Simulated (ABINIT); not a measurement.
An input for ABINIT 10.8.3 (NbAgO3 (Pm-3m)):

```
acell 3*1.0 Angstrom
rprim 
  4.023986000000 0.000000000000 0.000000000000
  0.000000000000 4.023986000000 0.000000000000
  0.000000000000 0.000000000000 4.023986000000
ntypat 3
znucl 41 47 8
natom 5
typat 1 2 3 3 3
xred 
  0.000000000000 0.000000000000 0.000000000000
  0.500000000000 0.500000000000 0.500000000000
  0.500000000000 0.000000000000 0.000000000000
  0.000000000000 0.500000000000 0.000000000000
  0.000000000000 0.000000000000 0.500000000000
pp_dirpath "pseudos"
pseudos "Nb.upf, Ag.upf, O.upf"
ecut 37
nspinor 2
iscf -2
irdden 1
kptopt 0
nkpt 26
kpt 
  0.00000000 0.00000000 0.00000000
  0.00000000 0.12500000 0.00000000
  0.00000000 0.25000000 0.00000000
  0.00000000 0.37500000 0.00000000
  0.00000000 0.50000000 0.00000000
  0.12500000 0.50000000 0.00000000
  0.25000000 0.50000000 0.00000000
  0.37500000 0.50000000 0.00000000
  0.50000000 0.50000000 0.00000000
  0.37500000 0.37500000 0.00000000
  0.25000000 0.25000000 0.00000000
  0.12500000 0.12500000 0.00000000
  0.00000000 0.00000000 0.00000000
  0.12500000 0.12500000 0.12500000
  0.25000000 0.25000000 0.25000000
  0.37500000 0.37500000 0.37500000
  0.50000000 0.50000000 0.50000000
  0.37500000 0.50000000 0.37500000
  0.25000000 0.50000000 0.25000000
  0.12500000 0.50000000 0.12500000
  0.00000000 0.50000000 0.00000000
  0.50000000 0.50000000 0.50000000
  0.50000000 0.50000000 0.37500000
  0.50000000 0.50000000 0.25000000
  0.50000000 0.50000000 0.12500000
  0.50000000 0.50000000 0.00000000
istwfk *1
nband 66
nbdbuf 6
tolwfr 1e-08
nstep 40
prtwf 0
prtvol 0
indata_prefix "in"
outdata_prefix "out"
tmpdata_prefix "tmp"
```

```sh
OMP_NUM_THREADS=1 mpirun -n 4 abinit run.abi > log
```

How long will it take on 4 MPI ranks of Arm Neoverse V1, shared host, and how much memory?

It took 3.4 min; on shared hardware allow 1.7 min to 6.9 min. Peak host memory was 0.55 GiB.

[Paths, hosts, dates, memory and timing lines, banners, echoed tables and standing remarks are left out of the program output.]

[Logs are printed without paths, hosts, clocks, repeated set-up lines and the standing remarks that a program may print on its own settings, such as how far it seeks lower states.]

[Runs of the session that timed out or met a known fault of the program may be left out.]

[Hosts, paths, dates, database ids (printed as entryN), source tags and the programs' standing remarks are cut or masked in the printed files.]

[G0W0 gaps are taken among the corrected bands and points alone; a level outside them can change the order at an edge.]

[Where the unnamed code stands beside ABINIT at settings called matched, ABINIT's density can come from a denser mesh and the files from another edition; pairs whose starting gaps differed by over 0.03 eV were left out, so agreement reads better than it is.]
